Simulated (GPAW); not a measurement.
# Bands by layer and vacuum level of the (111) face of fcc Al (6-atom slab), part 2 of 4

Aim: the bands that angle-resolved photoemission would see on the (111) face of fcc Al (6-atom slab), and the vacuum level.

From the literature, measured:
- Work function, clean Al(111): 4.24 eV (quoted literature experimental value). Quoted in “Microstructure, Corrosion and Mechanical Properties of TiC Particles/Al-5Mg Composite Fillers for Tungsten Arc Welding of 5083 Aluminum Alloy”, 2019, pmc:6766326.

GPAW 26.7.0; DFT, PBEsol, PAW datasets of GPAW, plane waves, scalar-relativistic.

So far: Set-up; The crystal that the slab is cut from.

## (3) Relaxation

System of this step: Al. The cell holds 6 atoms: 6 Al. Cell: a = 2.864 Å, b = 2.864 Å, c = 27.690 Å, α = 90.0°, β = 90.0°, γ = 60.0°. It derives from Al. How the cell was made: stoichiometric; both faces alike. Regions: L1, 1 atom (1 Al); L2, 1 atom (1 Al); L3, 1 atom (1 Al); mid, 1 atom (1 Al); rest, 2 atoms (2 Al). Vacuum lies along c.

The cut or typed positions aren't at rest, and spectra shift with geometry, so the relaxation comes first. 2 atoms are held to stand for the bulk.

run.py reads:

```python
import json
import numpy as np
from ase import Atoms
from ase.parallel import paropen
from gpaw import GPAW, PW, FermiDirac, Mixer, MixerDif, setup_paths
from ase.constraints import FixAtoms
from ase.optimize import BFGS

setup_paths.insert(0, '.')
atoms = Atoms(['Al', 'Al', 'Al', 'Al', 'Al', 'Al'],
              cell=[[2.863507, 0.0, 0.0], [1.431753, 2.47987, 0.0], [0.0, 0.0, 27.690217]],
              scaled_positions=[[0.0, 0.0, 0.711089], [0.333333, 0.333333, 0.626654], [0.666667, 0.666667, 0.542218], [0.0, 0.0, 0.457782], [0.333333, 0.333333, 0.373346], [0.666667, 0.666667, 0.288911]],
              pbc=(True, True, True))
params = dict(mode=PW(420),
              xc='PBEsol',
              kpts={'size': (12, 12, 1), 'gamma': True},
              occupations=FermiDirac(0.05),
              nbands=-8,
              maxiter=200,
              txt='gs.txt',
              mixer=Mixer(0.05, 8, 80))
atoms.set_constraint(FixAtoms([2, 3]))
atoms.calc = calc = GPAW(**params)
opt = BFGS(atoms, trajectory='relax.traj', logfile='relax.log')
done = opt.run(fmax=0.03, steps=45)
atoms.get_potential_energy()
ef = calc.get_fermi_level()
nk, ns = len(calc.get_ibz_k_points()), calc.get_number_of_spins()
out = dict(free=atoms.get_potential_energy(force_consistent=True), ef=ef, nel=calc.get_number_of_electrons(), cell=atoms.cell[:], frac=atoms.get_scaled_positions(wrap=False),
           eig=[[calc.get_eigenvalues(k, s) for k in range(nk)] for s in range(ns)], forces=atoms.get_forces(apply_constraint=False), done=bool(done))
out['v'] = calc.get_electrostatic_potential().mean(axis=(0, 1))
with paropen('out.json', 'w') as f:
    json.dump(out, f, default=lambda a: a.tolist())
```

On the command line:

```sh
$ gpaw-setup -f PBEsol Al > setup.log
$ OMP_NUM_THREADS=1 mpirun -n 4 gpaw python run.py > run.log
```

Numbers of over 12 decimals in the logs are rounded to 6 here.

Log:

```text
__  _  _
 | _ |_)|_||  |
 |__||  | ||/\| - 26.7.0

units:  Angstrom and eV
cores:  4
OpenMP: True

Versions:

Paths:

Git-hashes:

OMP_NUM_THREADS: 1

Environment variables:
  GPAW_CPUPY:          False
  GPAW_DEBUG:          False
  GPAW_MPI_BACKEND:    cgpaw
  GPAW_MPI_OPTIONS:    None
  GPAW_NO_C_EXTENSION: False
  GPAW_NO_GPU_MPI:     False
  GPAW_TRACE:          False
  GPAW_USE_GPUS:       False

Input parameters:
  mode=PW(ecut=420.0),
  kpts=MonkhorstPack(size=(12, 12, 1), gamma=True),
  maxiter=200,
  mixer=Pulay(name='pulay', nmaxold=8, beta=0.05, weight=80, sigma=0.015, g_ss=None),
  nbands=-8,
  occupations=Occupations(name='fermi-dirac', width=0.05, fixmagmom=False),
  xc=XC(name='PBEsol')

Diagonalizing LCAO Hamiltonian
Converting LCAO to pw mode

       Al

           Al

               Al

       Al

           Al

               Al

Atoms  # Å, Bohr magnetons
|   | symbol |        x |        y |         z |    initial magnetic moments |
|---|--------|----------|----------|-----------|-----------------------------|
| 0 |     Al | 0.000000 | 0.000000 | 19.690209 | ( 0.0000,  0.0000,  0.0000) |
| 1 |     Al | 1.431752 | 0.826623 | 17.352185 | ( 0.0000,  0.0000,  0.0000) |
| 2 |     Al | 2.863508 | 1.653247 | 15.014134 | ( 0.0000,  0.0000,  0.0000) |
| 3 |     Al | 0.000000 | 0.000000 | 12.676083 | ( 0.0000,  0.0000,  0.0000) |
| 4 |     Al | 1.431752 | 0.826623 | 10.338032 | ( 0.0000,  0.0000,  0.0000) |
| 5 |     Al | 2.863508 | 1.653247 |  8.000008 | ( 0.0000,  0.0000,  0.0000) |

Unit cell  # Å
| periodic |        x |        y |         z |   lengths |    angles |
|----------|----------|----------|-----------|-----------|-----------|
|      yes | 2.863507 | 0.000000 |  0.000000 |  2.863507 | 90.000000 |
|      yes | 1.431753 | 2.479870 |  0.000000 |  2.863507 | 90.000000 |
|      yes | 0.000000 | 0.000000 | 27.690217 | 27.690217 | 60.000011 |

Number of symmetries: 1
Symmetry operations  # r_c * U_cc + t_c -> r_c
|   | kind |            matrix            |
|---|------|------------------------------|
| 0 |  E   |  1, 0, 0,  0, 1, 0,  0, 0, 1 |

BZ-sampling:
  Number of BZ points: 144
  Number of IBZ points: 74

  Monkhorst-Pack size: [12, 12, 1]
  Monkhorst-Pack shift: [0.041667, 0.041667, 0.0]

K-points  # in reciprocal-cell coordinates
|     |                                coordinates |     weight |
|-----|--------------------------------------------|------------|
|   0 | ( -0.00000000,  -0.00000000,   0.00000000) | 0.00694444 |
|   1 | ( -0.00000000,   0.08333333,   0.00000000) | 0.01388889 |
|   2 | ( -0.00000000,   0.16666667,   0.00000000) | 0.01388889 |
|   3 | ( -0.00000000,   0.25000000,   0.00000000) | 0.01388889 |
|   4 | ( -0.00000000,   0.33333333,   0.00000000) | 0.01388889 |
|   5 | ( -0.00000000,   0.41666667,   0.00000000) | 0.01388889 |
|   6 | ( -0.00000000,   0.50000000,   0.00000000) | 0.00694444 |
|   7 | (  0.08333333,  -0.41666667,   0.00000000) | 0.01388889 |
|   8 | (  0.08333333,  -0.33333333,   0.00000000) | 0.01388889 |
|   9 | (  0.08333333,  -0.25000000,   0.00000000) | 0.01388889 |
| ... |                                            |            |
|  73 | (  0.50000000,   0.50000000,   0.00000000) | 0.00694444 |

Plane wave coefficients: 3876
Cutoff: 420.0 eV

Spin-components: 1 (collinear spins)
Bands:           17
Projectors:      30
Spin-degeneracy: 2
Datatype:        complex128

  Storage: CPU
  Wave functions: 77_472_672 bytes (19_368_168 per core)
  Projectors: 91_144_320 bytes (22_786_080 per core)

Parallelization:
  kpt:    4
  domain: 1
  band:   1

Density:
  Valence electrons: 18.0
  Components: 1
  Grid points: [ 14  14 135]
  Charge: 0.0  # |e|

Potential:
  Grid points: [ 14  14 135]

species:
  Al:
    name:    Aluminium
    Z:       13.0
    valence: 3
    core:    10
    charge:  0.0  # [|e|]
    compensation charges:
      type: gauss
      rc: 0.34  # [Å]
      lmax: 2
    cutoffs:
      filter: 1.91  # [Å]
      core: 2.36  # [Å]
    projectors
    | kind |    occ | energy [eV] | rcut [Å] |
    |------|--------|-------------|----------|
    |   3s |  2.000 |      -7.715 |    1.085 |
    |   3p |  1.000 |      -2.689 |    1.085 |
    |    s |        |      19.497 |    1.085 |
    |    p |        |      24.522 |    1.085 |
    |    d |        |       0.000 |    1.085 |

    Using partial waves for Al as LCAO basis

Reference energy: -39540.766361  # eV

eigensolver:
  PPCG
  Converge bands: occupied
  niter=2

density mixing:
  Pulay-Mixer
  Linear mixing parameters: 0.05
  Old densities: 8
  Fourier metric: weight=80, sigma=0.015

occupation numbers:
  Fermi-Dirac:
    width: 0.0500  # eV

poisson solver:
  ecut: 3360.0  # eV

xc functional:
  name: PBEsol with 2 nearest neighbor stencil

Initialization done in: 2.346 s

convergence criteria:
- Maximum [total energy] change in last 3 cyles: 0.0005 eV / valence electron
- Maximum integral of absolute [dens]ity change: 0.0001 electrons / valence electron
- Maximum integral of absolute [eigenst]ate change: 4e-08 eV^2 / valence electron
maximum number of iterations: 200

SCF iterations
|iter     |     time |      energy | eigst |  dens |
|---------|----------|-------------|-------|-------|
|iter:   1|       0s |  -23.891636 | -0.15 |       |
|iter:   2|       4s |  -23.780178 | -1.60 | -0.90 |
|iter:   3|       7s |  -23.747044 | -2.89 | -0.96 |
|iter:   4|      11s |  -23.686185 | -2.76 | -0.98 |
|iter:   5|      14s |  -23.671360 | -2.79 | -1.11 |
|iter:   6|      17s |  -23.671421 | -3.03 | -1.39 |
|iter:   7|      21s |  -23.697336 | -3.42 | -1.62 |
|iter:   8|      24s |  -23.659372 | -3.10 | -1.67 |
|iter:   9|      27s |  -23.658573 | -4.46 | -2.30 |
|iter:  10|      31s |  -23.658455c| -4.71 | -2.34 |
|iter:  11|      34s |  -23.658410c| -5.81 | -2.89 |
|iter:  12|      37s |  -23.658450c| -5.84 | -3.00 |
|iter:  13|      41s |  -23.658456c| -6.86 | -3.46 |
|iter:  14|      44s |  -23.658459c| -7.60c| -3.52 |
|iter:  15|      48s |  -23.658456c| -7.73c| -3.57 |
|iter:  16|      50s |  -23.658457c| -7.62c| -3.79 |
|iter:  17|      52s |  -23.658458c| -8.06c| -3.89 |
|iter:  18|      54s |  -23.658458c| -7.76c| -3.93 |
|iter:  19|      56s |  -23.658458c| -7.63c| -4.02c|

Converged in 19 steps
SCF loop duration: 58.349 s (3.071 s/step)
Energy contributions relative to reference atoms: (reference = -39540.766361)

Energy contributions:
  Kinetic:          19.991619
  Coulomb:         -10.263770
  Zero:             -0.028272
  External:          0.000000
  Xc:              -33.343855
  Entropy:          -0.028362
  Spinorbit:         0.000000
[...]
|iter:   1|     126s |  -23.663695c| -5.28 |       |
|iter:   2|     130s |  -23.663519c| -5.72 | -2.61 |
|iter:   3|     133s |  -23.663410c| -6.76 | -3.02 |
[...]
|iter:   5|     139s |  -23.663370c| -7.75c| -3.79 |
[...]
|iter:   7|     145s |  -23.663348c| -7.60c| -4.06c|

Converged in 7 steps
SCF loop duration: 22.797 s (3.257 s/step)
Energy contributions relative to reference atoms: (reference = -39540.766361)

Energy contributions:
  Kinetic:          20.375730
  Coulomb:         -10.559378
  Zero:             -0.035050
  External:          0.000000
  Xc:              -33.431131
  Entropy:          -0.027036
  Spinorbit:         0.000000
  ----------------------------
  Free energy:     -23.676866
  Extrapolated:    -23.663348

dipole moment: (0.060233, 0.034776, -0.005289)  # |e|*Ang

Fermi level: 1.515
Eigenvalues  # (at kpt = [-0.000, -0.000, 0.000])
| band index |      eig [eV] | occ [0-2] |
|------------|---------------|-----------|
[...]
No gap
No difference between direct/indirect transitions

Forces  # eV/Ang
|        x |        y |        z |
|----------|----------|----------|
[...]
Force computation time: 0.599  # s

[...]
Al

               Al

Atoms  # Å, Bohr magnetons
|   | symbol |         x |         y |         z |    initial magnetic moments |
|---|--------|-----------|-----------|-----------|-----------------------------|
[...]
| 4 |     Al |  1.431753 |  0.826623 | 10.377637 | ( 0.0000,  0.0000,  0.0000) |
| 5 |     Al |  2.863507 |  1.653247 |  8.023384 | ( 0.0000,  0.0000,  0.0000) |

Unit cell  # Å
| periodic |        x |        y |         z |   lengths |    angles |
|----------|----------|----------|-----------|-----------|-----------|
|      yes | 2.863507 | 0.000000 |  0.000000 |  2.863507 | 90.000000 |
|      yes | 1.431753 | 2.479870 |  0.000000 |  2.863507 | 90.000000 |
|      yes | 0.000000 | 0.000000 | 27.690217 | 27.690217 | 60.000011 |

Initialization done in: 0.758 s

convergence criteria:
- Maximum [total energy] change in last 3 cyles: 0.0005 eV / valence electron
- Maximum integral of absolute [dens]ity change: 0.0001 electrons / valence electron
- Maximum integral of absolute [eigenst]ate change: 4e-08 eV^2 / valence electron
maximum number of iterations: 200

SCF iterations
|iter     |     time |      energy | eigst |  dens |
|---------|----------|-------------|-------|-------|
|iter:   1|     150s |  -23.679126 | -3.53 |       |
|iter:   2|     154s |  -23.668911 | -4.29 | -1.90 |
|iter:   3|     157s |  -23.666760 | -5.16 | -2.17 |
[...]
|iter:  10|     184s |  -23.664674c| -6.39 | -3.43 |
|iter:  11|     187s |  -23.664591c| -6.63 | -3.24 |
|iter:  12|     189s |  -23.664591c| -7.85c| -4.07c|

Converged in 12 steps
SCF loop duration: 42.776 s (3.565 s/step)
Energy contributions relative to reference atoms: (reference = -39540.766361)

Energy contributions:
  Kinetic:          20.771912
  Coulomb:         -10.858271
  Zero:             -0.035340
  External:          0.000000
  Xc:              -33.529127
  Entropy:          -0.027531
  Spinorbit:         0.000000
  ----------------------------
  Free energy:     -23.678356
  Extrapolated:    -23.664591

dipole moment: (0.061675, 0.035608, -0.001827)  # |e|*Ang

Fermi level: 1.501
Eigenvalues  # (at kpt = [-0.000, -0.000, 0.000])
| band index |      eig [eV] | occ [0-2] |
|------------|---------------|-----------|
[...]
No gap
No difference between direct/indirect transitions

Forces  # eV/Ang
|        x |        y |        z |
|----------|----------|----------|
[...]
|  0.00000 |  0.00000 | -0.02415 |  # Al   4
| -0.00000 | -0.00000 |  0.05884 |  # Al   5

Force computation time: 0.587  # s

       Al

           Al

               Al

       Al

           Al

               Al

Atoms  # Å, Bohr magnetons
|   | symbol |         x |         y |         z |    initial magnetic moments |
|---|--------|-----------|-----------|-----------|-----------------------------|
| 0 |     Al | -0.000001 | -0.000000 | 19.629622 | ( 0.0000,  0.0000,  0.0000) |
| 1 |     Al |  1.431754 |  0.826624 | 17.300558 | ( 0.0000,  0.0000,  0.0000) |
| 2 |     Al |  2.863508 |  1.653247 | 15.014134 | ( 0.0000,  0.0000,  0.0000) |
| 3 |     Al |  0.000000 |  0.000000 | 12.676083 | ( 0.0000,  0.0000,  0.0000) |
| 4 |     Al |  1.431754 |  0.826624 | 10.389743 | ( 0.0000,  0.0000,  0.0000) |
| 5 |     Al |  2.863507 |  1.653247 |  8.060751 | ( 0.0000,  0.0000,  0.0000) |

Unit cell  # Å
| periodic |        x |        y |         z |   lengths |    angles |
|----------|----------|----------|-----------|-----------|-----------|
|      yes | 2.863507 | 0.000000 |  0.000000 |  2.863507 | 90.000000 |
|      yes | 1.431753 | 2.479870 |  0.000000 |  2.863507 | 90.000000 |
|      yes | 0.000000 | 0.000000 | 27.690217 | 27.690217 | 60.000011 |

Initialization done in: 0.746 s

convergence criteria:
- Maximum [total energy] change in last 3 cyles: 0.0005 eV / valence electron
- Maximum integral of absolute [dens]ity change: 0.0001 electrons / valence electron
- Maximum integral of absolute [eigenst]ate change: 4e-08 eV^2 / valence electron
maximum number of iterations: 200

SCF iterations
|iter     |     time |      energy | eigst |  dens |
|---------|----------|-------------|-------|-------|
|iter:   1|     194s |  -23.772807 | -2.66 |       |
|iter:   2|     198s |  -23.694959 | -3.43 | -1.47 |
|iter:   3|     202s |  -23.680519 | -4.30 | -1.72 |
|iter:   4|     205s |  -23.668919 | -3.72 | -1.94 |
|iter:   5|     209s |  -23.668489 | -5.54 | -2.38 |
|iter:   6|     213s |  -23.666810c| -4.51 | -2.42 |
|iter:   7|     217s |  -23.667998c| -4.71 | -2.40 |
|iter:   8|     220s |  -23.665443c| -4.63 | -2.20 |
|iter:   9|     224s |  -23.665066c| -4.80 | -2.66 |
|iter:  10|     228s |  -23.665003c| -5.19 | -2.70 |
|iter:  11|     231s |  -23.664985c| -6.87 | -3.49 |
|iter:  12|     235s |  -23.664981c| -7.93c| -3.60 |
|iter:  13|     237s |  -23.664984c| -7.52c| -3.76 |
|iter:  14|     239s |  -23.664983c| -7.90c| -3.95 |
|iter:  15|     241s |  -23.664982c| -7.51c| -4.08c|

Converged in 15 steps
SCF loop duration: 50.328 s (3.355 s/step)
Energy contributions relative to reference atoms: (reference = -39540.766361)

Energy contributions:
  Kinetic:          21.915732
  Coulomb:         -11.720785
  Zero:             -0.036085
  External:          0.000000
  Xc:              -33.809245
  Entropy:          -0.029198
  Spinorbit:         0.000000
  ----------------------------
  Free energy:     -23.679581
  Extrapolated:    -23.664982

dipole moment: (0.063728, 0.036793, -0.000560)  # |e|*Ang

Fermi level: 1.473
Eigenvalues  # (at kpt = [-0.000, -0.000, 0.000])
| band index |      eig [eV] | occ [0-2] |
|------------|---------------|-----------|
[...]
|          9 |         4.029 |     0.000 |
|         10 |         5.175 |     0.000 |
|         11 |         6.007 |     0.000 |
|         12 |         6.060 |     0.000 |
|         13 |         7.803 |     0.000 |
|         14 |         7.861 |     0.000 |
|         15 |        10.204 |     0.000 |
|         16 |        10.224 |     0.000 |

No gap
No difference between direct/indirect transitions

Forces  # eV/Ang
|        x |        y |        z |
|----------|----------|----------|
|  0.00000 |  0.00000 |  0.01336 |  # Al   0
| -0.00000 | -0.00000 | -0.00153 |  # Al   1
| -0.00000 | -0.00000 | -0.06669 |  # Al   2
|  0.00000 |  0.00000 |  0.06690 |  # Al   3
| -0.00000 | -0.00000 |  0.00144 |  # Al   4
|  0.00000 |  0.00000 | -0.01347 |  # Al   5

Force computation time: 0.563  # s

timing:  # [seconds]
  Total:  247.271  # ━━━━━━━━━━━━━━━━━━━━━━━━━━━━━━━━━━━━━━━━━━━━━━━━━━━━━━━━
  Init:     1.653  # ╸
  SCF:    237.053  # ━━━━━━━━━━━━━━━━━━━━━━━━━━━━━━━━━━━━━━━━━━━━━━━━━━━━━╸
  Forces:   3.544  # ━
  Move:     3.791  # ━

Max RSS: 225.355  # MiB
```

Run time: 4.2 min. Hardware: 4 MPI ranks of Arm Neoverse N1, shared host.

The steps of the relaxation:

```
step  energy less that of the first step (eV)  largest force (eV/Å)
   1                                   0.0000                0.1173
   2                                  -0.0004                0.1105
   3                                  -0.0047                0.0805
   4                                  -0.0049                0.0745
   5                                  -0.0061                0.0589
   6                                  -0.0065                0.0135
```

The atoms that moved most (Å):

```
atom     dx     dy      dz  length
 Al6  0.000  0.000   0.061   0.061
 Al1  0.000  0.000  -0.061   0.061
 Al5  0.000  0.000   0.052   0.052
 Al2  0.000  0.000  -0.052   0.052
```

Final coordinates:

```xyz
6
Lattice="2.8635 0.0000 0.0000 1.4318 2.4799 0.0000 0.0000 0.0000 27.6902" Properties=species:S:1:pos:R:3
Al    0.0000    0.0000   19.6296
Al    1.4318    0.8266   17.3006
Al    2.8635    1.6532   15.0141
Al    0.0000    0.0000   12.6761
Al    1.4318    0.8266   10.3897
Al    2.8635    1.6532    8.0608
```

Numbers from this step:

* free energy: -23.68 eV
* Fermi energy: 1.473 eV
* work function, upper face: 4.210 eV
* work function, lower face: 4.210 eV

The relaxation ends 1.1 meV an atom lower, with a reported largest force of 0.013 eV/Å.

(Continued in part 3 of 4.)

[Logs are printed without paths, hosts, clocks, repeated set-up lines and the standing remarks that a program may print on its own settings, such as how far it seeks lower states.]

[Hosts, paths, dates, database ids (printed as entryN), source tags and the programs' standing remarks are cut or masked in the printed files.]

[Maps of the electrostatic potential energy from the unnamed code leave out the sawtooth potential of an applied field or a dipole correction, so their vacuum need not be flat; work functions include it.]
